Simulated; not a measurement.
## ESR parameters of MnO

Aim: the g tensor that the resonance of MnO should show and the anisotropy of its spins, with the hyperfine coupling at the magnetic ion.

Program: an electronic-structure code. Level of theory: DFT, PBE+U, plane-wave PAW, PAW set soft_2, collinear spin, scalar-relativistic. Results are calculated unless marked as measured.

### 1. Set-up

It takes space group P6_3mc (No. 186, hexagonal). The conventional cell has a = 3.372 Å, b = 3.372 Å, c = 5.386 Å, α = 90.00°, β = 90.00°, γ = 120.00°. Nearest to Mn lie 4 O at 1.96 to 2.08 Å. O has 4 Mn at 1.96 to 2.08 Å nearest. Farther neighbours and most contacts between anions are not listed.

The structure is an entry of the Crystallography Open Database.

The 2 Mn moments of the cell that is run start parallel. In a paramagnet exchange averages the ions' tensors into one line, which the cell's tensor stands for; it tells nothing where the spins pair up instead.

### 2. Ground state and spin-orbit pass

One collinear run gives the spin density, also at the nuclei; a second pass then couples the two spin channels by spin-orbit coupling for several directions of the moment, which gives orbital moments and direction energies. U = 4 eV on Mn is meant to offset the tendency of semilocal functionals to spread the spin.

Contents of input.yaml:

```yaml
crystal:
  lattice:
    - [3.3717, 0.0, 0.0]
    - [-1.68585, 2.9199778539, 0.0]
    - [0.0, 0.0, 5.3855]
  atoms:
    - { symbol: Mn, position: [0.6666666667, 0.3333333333, 0.51096], spin: 5.0 }
    - { symbol: Mn, position: [0.3333333333, 0.6666666667, 0.01096], spin: 5.0 }
    - { symbol: O, position: [0.6666666667, 0.3333333333, 0.87547] }
    - { symbol: O, position: [0.3333333333, 0.6666666667, 0.37547] }
magnetization:
  spin_polarized: true
kpoints:
  mp_grid: { grid: [6, 6, 4] }
scf:
  lower_state_search: "off"
  occupations: { method: fermi_dirac, width: 0.01 }
hamiltonian:
  xc: pbe
  hubbard: [{ species: Mn, l: d, u_eff: 4 }]
output:
  efg:
    contact_densities: true
    quadrupole_moments_barn: { Mn: 0.33, O: -0.02558 }
  forces: true
  eigenstates:
    nscf_kmesh: { grid: [6, 6, 4] }
    top_band: c35
    magnetocrystalline_anisotropy:
      directions:
# [... lines on directions and stored grids left out ...]
```

Run with:

```sh
$ dft run input.yaml --threads 2 --pin off --max-ram 5120MiB --backend cpu --events-out ev --progress --plain --runs-dir out
```

Numbers of over 12 decimals in the logs are rounded to 6 here.

The log of the run:

```text
[...]
Engine: dft, x86_64-unknown-linux-gnu
Pseudopotentials: kind: paw
Pseudopotential: Mn, paw, valence charge 15, recommended cutoff 420 eV (normal), Mn.paw
Pseudopotential: O, paw, valence charge 6, recommended cutoff 420 eV (normal), O.paw
Functional definition: PBE
  parameter kappa = 0.804
  parameter beta = 0.066725
  exchange = pbe_x(kappa = kappa, mu = beta*pi^2/3)
  correlation = pbe_c(beta = beta)
Crystal: 4 atoms, lattice volume = 53.022 Å³
Basis set: ecut = 420 eV, 1085 PW (Γ), exchange–correlation on 48×48×72 points (8 copies of the dense FFT grid, shifted against one another)
Bands: 32, of which v1, the nominal top of the filled ones, is band 21 counted from 1 (20 counted from 0)
Symmetry: 12 space group operations
Space group: P63mc (ITA 186), of the structure as read, at distance tolerance 3.8e-5 Å
Magnetic group: BNS 186.203 (UNI 1433), of the structure as read, at distance tolerance 3.8e-5 Å
k-points: 21 of 144 (time reversal used)
Non-local potential: Mn, projectors of the file, l = 0: 3, l = 1: 2, l = 2: 3, l = 3: 1
Non-local potential: O, projectors of the file, l = 0: 2, l = 1: 2, l = 2: 1
PAW form: soft (Blöchl's): semilocal exchange-correlation on the pseudo side does not see the compensation charge
PAW one-centre angular grid: Mn, 590 points (default); XC on 64 Gauss nodes
PAW one-centre angular grid: O, 110 points (default); XC on 64 Gauss nodes
Initial density: superposition of atomic densities (chi_scale 0.1, normalization cell, long waves kept (reshape's long-wave potential 0.00 eV rms))
Starting moments: Σ|m| = 10 μB on 2 of 4 sites
Initial wavefunctions: pseudopotential atomic-orbital guess
Functional: x = pbe(κ = 0.804, μ = 0.219515), c = pbe(β = 0.066725)
SCF iter   1: F=—  HF=-8933.439794 eV  |F-HF|=—  |Δ(HF+E_count)|=         —  Δρ=8.41e-2 (↑8.41e-2 ↓6.43e-2)  dr2=8.79e0  dr2_m=2.63e-1  M=10.000 μB ∫|m|=10.000 μB  β_m=0.30  ethr=3.10e-3  ⟨swp⟩=5.1  Hψ=4792  notcnv=0
preconditioner: auto → Resta (q_TF=auto, 2.624 Å⁻¹)  ε∞=5.2  [insulator: Δε(μ)=0.468 eV  Ē_g=12.635 eV  σ=0.010 eV  W_gap=1.00  n_scr=22 (ndim 8)  ℏωp=26.0 eV  f_vac=0.000  D(μ)=0.00/eV (n_scr^D=0)  ε∞_Penn≈5.2]
spin=Collinear: Resta preconditioning applied to the charge; magnetization (m = ρ↑ − ρ↓) channel mixes plain (no charge-response kernel on spin).
SCF iter   2: F=—  HF=-8931.449181 eV  |F-HF|=—  |Δ(HF+E_count)|=    1.99e0  Δρ=3.76e-2 (↑3.76e-2 ↓2.66e-2)  dr2=2.06e0  dr2_m=6.17e-2  M=10.000 μB ∫|m|=10.000 μB  β_m=0.30  ethr=3.10e-3  ⟨swp⟩=2.7  Hψ=3073  notcnv=0  defer=133
Mixer restart at iter 2: flushing history
spin-set hold released at iteration 2 (the charge has settled, or the pull on large starting moments outlasts its swing): the magnetisation degrees of freedom join the quasi-Newton model from the next iteration; the mixer history was flushed
SCF iter   3: F=—  HF=-8931.087270 eV  |F-HF|=—  |Δ(HF+E_count)|=   3.62e-1  Δρ=1.90e-2 (↑1.90e-2 ↓1.83e-2)  dr2=8.21e-1  dr2_m=1.57e-2  M=10.000 μB ∫|m|=10.000 μB  β_m=0.50  ethr=3.10e-3  ⟨swp⟩=2.2  Hψ=1800  notcnv=0  defer=133
SCF iter   4: F=—  HF=-8930.914878 eV  |F-HF|=—  |Δ(HF+E_count)|=   1.72e-1  Δρ=8.17e-3 (↑6.11e-3 ↓8.17e-3)  dr2=8.63e-2  dr2_m=5.42e-3  M=10.000 μB ∫|m|=10.000 μB  β_m=0.63  ethr=1.95e-3  ⟨swp⟩=2.9  Hψ=2221  notcnv=0  defer=133
SCF iter   5: F=—  HF=-8930.931066 eV  |F-HF|=—  |Δ(HF+E_count)|=   1.62e-2  Δρ=3.94e-3 (↑3.94e-3 ↓2.72e-3)  dr2=1.81e-2  dr2_m=1.04e-3  M=10.000 μB ∫|m|=10.000 μB  β_m=0.70  ethr=2.06e-4  ⟨swp⟩=2.5  Hψ=2268  notcnv=0  defer=133
SCF iter   6: F=—  HF=-8930.935400 eV  |F-HF|=—  |Δ(HF+E_count)|=   4.33e-3  Δρ=1.49e-3 (↑1.49e-3 ↓9.36e-4)  dr2=1.78e-3  dr2_m=7.56e-5  M=10.000 μB ∫|m|=10.000 μB  β_m=0.75  ethr=4.31e-5  ⟨swp⟩=2.4  Hψ=2074  notcnv=0  defer=133
SCF iter   7: F=—  HF=-8930.936707 eV  |F-HF|=—  |Δ(HF+E_count)|=   1.31e-3  Δρ=4.50e-4 (↑4.50e-4 ↓2.78e-4)  dr2=1.72e-4  dr2_m=2.75e-5  M=10.000 μB ∫|m|=10.000 μB  β_m=0.87  ethr=4.24e-6  ⟨swp⟩=2.5  Hψ=2144  notcnv=0  defer=133
SCF iter   8: F=—  HF=-8930.936984 eV  |F-HF|=—  |Δ(HF+E_count)|=   2.77e-4  Δρ=7.64e-5 (↑7.64e-5 ↓4.31e-5)  dr2=4.54e-6  dr2_m=7.02e-7  M=10.000 μB ∫|m|=10.000 μB  β_m=0.94  ethr=4.09e-7  ⟨swp⟩=2.1  Hψ=2083  notcnv=0  defer=133
SCF iter   9: F=—  HF=-8930.936993 eV  |F-HF|=—  |Δ(HF+E_count)|=   9.22e-6  Δρ=1.31e-5 (↑1.28e-5 ↓1.31e-5)  dr2=3.38e-7  dr2_m=7.65e-9  M=10.000 μB ∫|m|=10.000 μB  β_m=0.97  ethr=1.08e-8  ⟨swp⟩=2.0  Hψ=1819  notcnv=0  defer=133
SCF iter  10: F=-8930.936994 eV  HF=-8930.936994 eV  |F-HF|=2.35e-8  |Δ(HF+E_count)|=   6.17e-7  Δρ=3.28e-6 (↑3.28e-6 ↓2.93e-6)  dr2=1.86e-8  dr2_m=7.43e-10  M=10.000 μB ∫|m|=10.000 μB  ethr=2.38e-10  ⟨swp⟩=12.5  Hψ=8751  notcnv=0
SCF 1 converged in 10 iterations: F = -8930.936994 eV  dr2 = 1.86e-8
  greatest PAW one-centre occupation: 1.004 electrons in one spin orbital (limit 2), on the Mn atom at site 0 (counted from 0), in its partial waves of l = 1
NSCF: frozen V_eff on 21 k-points
Magnetocrystalline anisotropy: 0 of 21 k-points coupled
Magnetocrystalline anisotropy: 21 of 21 k-points coupled
SCF converged after 10 iterations
Magnetization: 10.0000 μB (26.0000 up, 16.0000 down)
Absolute magnetization: 10.0000 μB (∫|ρ↑−ρ↓|, with the PAW one-centre terms)
Spin contamination: 0.0174 ħ² per cell (⟨S²⟩ above its minimum at these occupations)
Per-site moments (μB) at R_I (Å): [(3.952177, 0.809766), (3.952177, 0.809766), (0.130382, 0.809766), (0.130382, 0.809766)]
Free energy (F): -8930.936994 eV
Harris-Foulkes:  -8930.936994 eV  (|F-HF|=2.35e-8)
Internal energy: -8930.936984 eV  (E = F + TS)
E sigma→0 (E₀):  -8930.936989 eV
Entropy (-TS):   -0.000010 eV (-0.002 meV/atom)
Fermi energy:    9.983548 eV
[...]
--- Forces (eV/Å), atoms counted from 1 ---
  atom   1  Mn    -0.00000000     0.00000000    -0.86552285
  atom   2  Mn     0.00000000    -0.00000000    -0.86552285
  atom   3  O      0.00000000    -0.00000000     0.86551621
  atom   4  O      0.00000000     0.00000000     0.86551621
  max |Σ_I F_I| component: 1.33e-5 eV/Å
--- PAW observables at the nuclei: V_zz in 10²¹ V/m², potentials from the cell's mean, atoms counted from 1 ---
  atom   1  Mn V_zz =    -2.866799   η = 0.0000   by run symmetry: allowed   C_q = -22.8752 MHz
            electrostatic potential = -3029.312103 V   contact ρ = 87783.413809 e/Å³   contact ρ_s (e/Å³): all electrons -2.851040, valence +6.693709
  atom   2  Mn V_zz =    -2.866799   η = 0.0000   by run symmetry: allowed   C_q = -22.8752 MHz
            electrostatic potential = -3029.312103 V   contact ρ = 87783.413809 e/Å³   contact ρ_s (e/Å³): all electrons -2.851040, valence +6.693709
  atom   3  O  V_zz =    +0.101106   η = 0.0000   by run symmetry: allowed   C_q = -0.0625 MHz
            electrostatic potential = -624.045224 V   contact ρ = 2156.551411 e/Å³   contact ρ_s (e/Å³): all electrons +1.512295, valence +1.686623
  atom   4  O  V_zz =    +0.101106   η = 0.0000   by run symmetry: allowed   C_q = -0.0625 MHz
            electrostatic potential = -624.045224 V   contact ρ = 2156.551411 e/Å³   contact ρ_s (e/Å³): all electrons +1.512295, valence +1.686623
--- Band table (eV; the first three rows and the last of 42) ---
[...]
Occupation matrices written to <dir>
```

Elapsed: 52 s, on 2 threads of Intel Xeon Platinum 8488C (Sapphire Rapids), shared host; peak memory 0.48 GiB.

The cell carries 10.00 μB, S = 5/2 on each ion. Mn (atom 2) has 4 O at 1.96 to 2.08 Å round it and 3.95 μB in its sphere.

From the anisotropy table, summed over the spheres:

```csv
direction,energy (meV),orbital moment (μB),on atom 2 (μB)
[1 0 0],0.0000,-0.0020,-0.0013
[0 1 0],0.0000,-0.0020,-0.0013
[0 0 1],0.0236,-0.0025,-0.0012
[1 1 0],0.0000,-0.0020,-0.0013
[1 0 1],0.0118,-0.0023,-0.0013
[0 1 1],0.0118,-0.0023,-0.0013
[1 1 1],0.0079,-0.0022,-0.0013
```

With g(n) = 2.0023 + L(n)/S, L and S summed over the cell's ions (S = 5), fitted to a symmetric tensor and averaged over the point group, the principal values are:

g = 2.0019, isotropic.

The direction energies per ion, fitted to a tensor and divided by S(S − 1/2), give D = +570 MHz.

Contact couplings, A_iso = (4μ₀/3h) μB g_N μN ρ_s(0)/2S, with the ion's S:

```csv
atom,nucleus,atoms with this value,A_iso (MHz)
1,⁵⁵Mn,2,-93.3
3,¹⁷O,2,-27.1
```

The ion's own value rests on core polarisation and comes out too small in this program at this level.

### 3. The ladder

No level is known beforehand to be right for these quantities, so the functional, U and numerical settings are varied. All functionals run on PAW datasets made for PBE. Also left out: PBE, where the gap closes (under 0.06 eV), so that a single-ion reading fails.

Times are on 2 threads of Intel Xeon Platinum 8488C (Sapphire Rapids), shared host.

```csv
run,mesh,time,moment (μB),g₁,g₂,g₃,D (MHz),A_iso ⁵⁵Mn (MHz),A_iso ¹⁷O (MHz)
PBE+U Mn 4 eV,6×6×4,52 s,5.00,2.0018,2.0019,2.0019,570,-93.3,-27.1
PBE+U Mn 2 eV,6×6×4,38 s,5.00,2.0019,2.0020,2.0020,1050,-89.6,-31.7
"PBE+U Mn 4 eV, finer mesh",8×8×5,56 s,5.00,2.0018,2.0019,2.0019,475,-93.4,-27.1
PBEsol+U Mn 4 eV,6×6×4,39 s,5.00,2.0018,2.0019,2.0019,606,-93.8,-25.5
```

### 4. Results

| Property | Result |
| --- | --- |
| spin | S = 5/2 on Mn (as for Mn²⁺ high-spin d⁵), 4 O at 1.96 to 2.08 Å |
| g | 2.0019 (mean; the three values lie within 0.0002) |
| D | +570 MHz |
| A_iso on Mn, atom 1 | -93.3 MHz (⁵⁵Mn) |
| A_iso on O, atom 3 | -27.1 MHz (¹⁷O) |

**Reading.** As a paramagnet of local spins, MnO has S = 5/2 on each ion and g = 2.0019 (mean; the three values lie within 0.0002), with D = +570 MHz (PBE+U Mn 4 eV); the run puts the contact coupling on Mn at -93 MHz. The shift from the free-electron value is small, as for a half-filled shell without orbital momentum. D > 0: the spin prefers the plane across the main axis. The mean g shift is -0.000 at U = 2 eV and -0.000 at U = 4 eV. The run with finer mesh moves g by less than 0.0001. Over the levels the principal g values move by up to 0.0001. Over the levels whose D holds up it spans +570 MHz to +0.035 cm⁻¹ (+1.05 GHz). Forces of up to 0.9 eV/Å remain on the given positions, so the site's shape, and with it g and the couplings, may be off. Orbital moments are counted in the atomic spheres alone. The contact coupling of a d ion comes from core polarisation, which the runs underestimate, at times by more than half, by the functional and perhaps by the program's treatment of the core; the orbital part of the hyperfine coupling isn't included. The parallel pattern is a device, not a claim about the crystal's order. In it the couplings also hold the fields sent by neighbouring ions, which cancel in part in other patterns, so they aren't those of a dilute ion. In a concentrated magnet the direction energies also hold anisotropic exchange, and the dipolar anisotropy, which can be as large as this, is left out, so the crystal's easy axis can differ.

[Logs are printed without paths, hosts, clocks, repeated set-up lines and the standing remarks that a program may print on its own settings, such as how far it seeks lower states.]

[Hosts, paths, dates, database ids (printed as entryN), source tags and the programs' standing remarks are cut or masked in the printed files.]

[A later check with an all-electron program, on Mn²⁺ in one crystal, gave about the same coupling, so for Mn the shortfall against experiment is probably not the program's treatment of the core; other ions were not checked so.]
